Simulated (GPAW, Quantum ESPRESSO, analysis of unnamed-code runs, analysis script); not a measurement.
Entries from a set of simulations; values are calculated unless marked as measured.

### Where As_N puts its levels in AlN (P6_3mc) (Quantum ESPRESSO)

The cell holds 72 atoms: 36 Al, 35 N and 1 As. Cell: a = 9.345 Å, b = 9.345 Å, c = 9.978 Å, α = 90.0°, β = 90.0°, γ = 120.0°. It derives from AlN (space group P6_3mc). Nearest the centre at fractional (0.556, 0.444, 0.440): As35 at 0.15 Å, Al26 at 2.21 Å, Al58 at 2.22 Å, Al34 at 2.23 Å, Al33 at 2.48 Å, Al37 at 3.09 Å, N36 at 3.13 Å, N27 at 3.14 Å. The cell carries charge +1.

| Quantity | Value |
| --- | --- |
| method | Quantum ESPRESSO plane-wave DFT, PBEsol, GBRV 1.5 PBEsol potentials; relaxation of all atoms of a defect supercell at fixed charge in a uniform background (and 2 further levels or steps) |
| program | Quantum ESPRESSO 7.5 and analysis script |
| settings of one run | k points one point (1/4, 1/4, 1/4), cutoff 544.228 eV, 148 bands, valence N: 5.0, Al: 3.0, As: 5.0 e, potential kinds N: us, Al: us, As: us, pp set GBRV 1.5 PBEsol, ecut scale 0.9, cell from relaxed with Quantum ESPRESSO at this level in an earlier run |
| cost | 3 runs, 1.6 h in all on 4 MPI ranks of Arm Neoverse V1, shared host (the runs of this entry) |
| notes | The cell carries charge +1 in a uniform background. The program’s warnings: the system is metallic, specify occupations. Of the steps between neighbouring charges, (0/−1) (4.74 eV) lies outside the gap. Where such a step puts a carrier into a host band, it costs more at these k-points than at the band edge (no band-filling term is applied), and its value means little; where the carrier stays bound, the too small gap or a large relaxation puts the step outside. Keep in mind: one k-point off the zone centre stands for the whole zone; PBEsol makes the gap too small and tends to spread out bound carriers. |
| gap of the host | 4.08 eV |
| level (plus 1/0) | 0.65 eV above the valence top |
| formation energy at charge plus 1, Fermi level at the valence top, the exchanged atoms from their elements | 4.99 eV |
| formation energy at charge 0, Fermi level at the valence top, the exchanged atoms from their elements | 5.64 eV |

With Quantum ESPRESSO, As_N has (+1/0) at 0.65 eV above the valence top, in a gap of 4.08 eV (charges −1 to +1 were run). The largest correction, 0.274 eV at charge +1, is 0.261 eV from the point charge and 0.013 eV from the shift.

[Hosts, paths, dates, database ids (printed as entryN), source tags and the programs' standing remarks are cut or masked in the printed files.]
